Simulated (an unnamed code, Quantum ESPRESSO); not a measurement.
# SrTiO3 (001), cubic perovskite: a film clamped to its substrate

A thin film takes the in-plane lattice of its substrate and is free along the normal. How do the free axis and the stress follow the misfit? The strained cell has c along the film normal; unstrained it is a = 3.8881 Å, b = 3.8881 Å, c = 3.8881 Å, α = 90.00°, β = 90.00°, γ = 90.00°, with 5 atoms. The symmetry of the cell is held, so distortions that would lower it, which this phase may prefer, aren't tested.

Calculated with Quantum ESPRESSO 7.5, PBEsol, PseudoDojo 0.4.1 norm-conserving potentials, cutoff 1170 eV, Fermi–Dirac smearing 0.02 eV, k-mesh 7×7×7, no spin polarisation, no spin-orbit coupling.

Relaxed positions at 0 %:

```csv
atom,x,y,z
Sr,0.0000,0.0000,0.0000
Ti,0.5000,0.5000,0.5000
O,0.5000,0.5000,0.0000
O,0.5000,0.0000,0.5000
O,0.0000,0.5000,0.5000
```

| ε∥ (%) | a (Å) | c (Å) | ε⊥ (%) | σ (GPa, tension positive) |
| --- | --- | --- | --- | --- |
| −3 | 3.7715 | 3.9636 | 1.941 | −13.98 |
| −2 | 3.8104 | 3.9370 | 1.256 | −8.80 |
| −1 | 3.8492 | 3.9116 | 0.605 | −4.17 |
| 0 | 3.8881 | 3.8881 | 0.000 | 0.00 |
| 2 | 3.9659 | 3.8452 | −1.105 | 7.10 |
| 3 | 4.0047 | 3.8258 | −1.604 | 10.11 |

**Question.** A film of this kind shows the reflection with d = c/4 at 2θ = 105.691° (Cu Kα1, λ = 1.5406 Å). What are its in-plane strain and stress?

Least squares with y = y0 + y1 ε + y2 ε² (ε in %) gives ε⊥ = −0.001 + (−0.5905) ε + (0.0189) ε² and σ = 0.02 + (4.002) ε + (−0.217) ε² GPa. The linear terms put the ratio of free to applied strain at −0.591 and the biaxial modulus at 400 GPa.

Bragg's law gives c = 4λ/(2 sin θ) = 3.8659 Å, so ε⊥ = −0.570 %. Solving the quadratic for the root near zero gives ε∥ = 0.99 % and σ = 3.79 GPa. The run was made at +1 % and its stress is 3.74 GPa.

For a cubic crystal strained in (001), ε⊥/ε∥ = −R with R = 2C12/C11, the modulus is C11 + C12 − 2C12²/C11 = C11(1 + R/2 − R²/2), so C11 = 357 GPa and C12 = 105 GPa. Measured: C11 = 322 and C12 = 104 GPa (arxiv:2303.03473), a ratio of 0.646.

The negative ε² term means that the crystal stiffens in compression and softens in tension.

The same fit over all rows at other levels or in other programs gives the strain ratio = −0.592 with PBEsol (unnamed code) and −0.591 with PBEsol (Quantum ESPRESSO, GBRV).

Wall times in the study that this comes from, which may hold more runs than are used here (PBEsol, SrTiO3, 5 atoms, k-mesh 7×7×7), on shared hosts:

| program | run | cutoff | hardware | runs | wall time |
| --- | --- | --- | --- | --- | --- |
| unnamed code | cell relaxation | 600 eV | 3 threads of Intel Xeon at 2.80GHz (Skylake/Cascade Lake) | 1 | 8 s |
| unnamed code | cell relaxation and bands | 600 eV | 3 threads of Intel Xeon at 2.80GHz (Skylake/Cascade Lake) | 7 | 10 to 20 s each |

[Logs are printed without paths, hosts, clocks, repeated set-up lines and the standing remarks that a program may print on its own settings, such as how far it seeks lower states.]
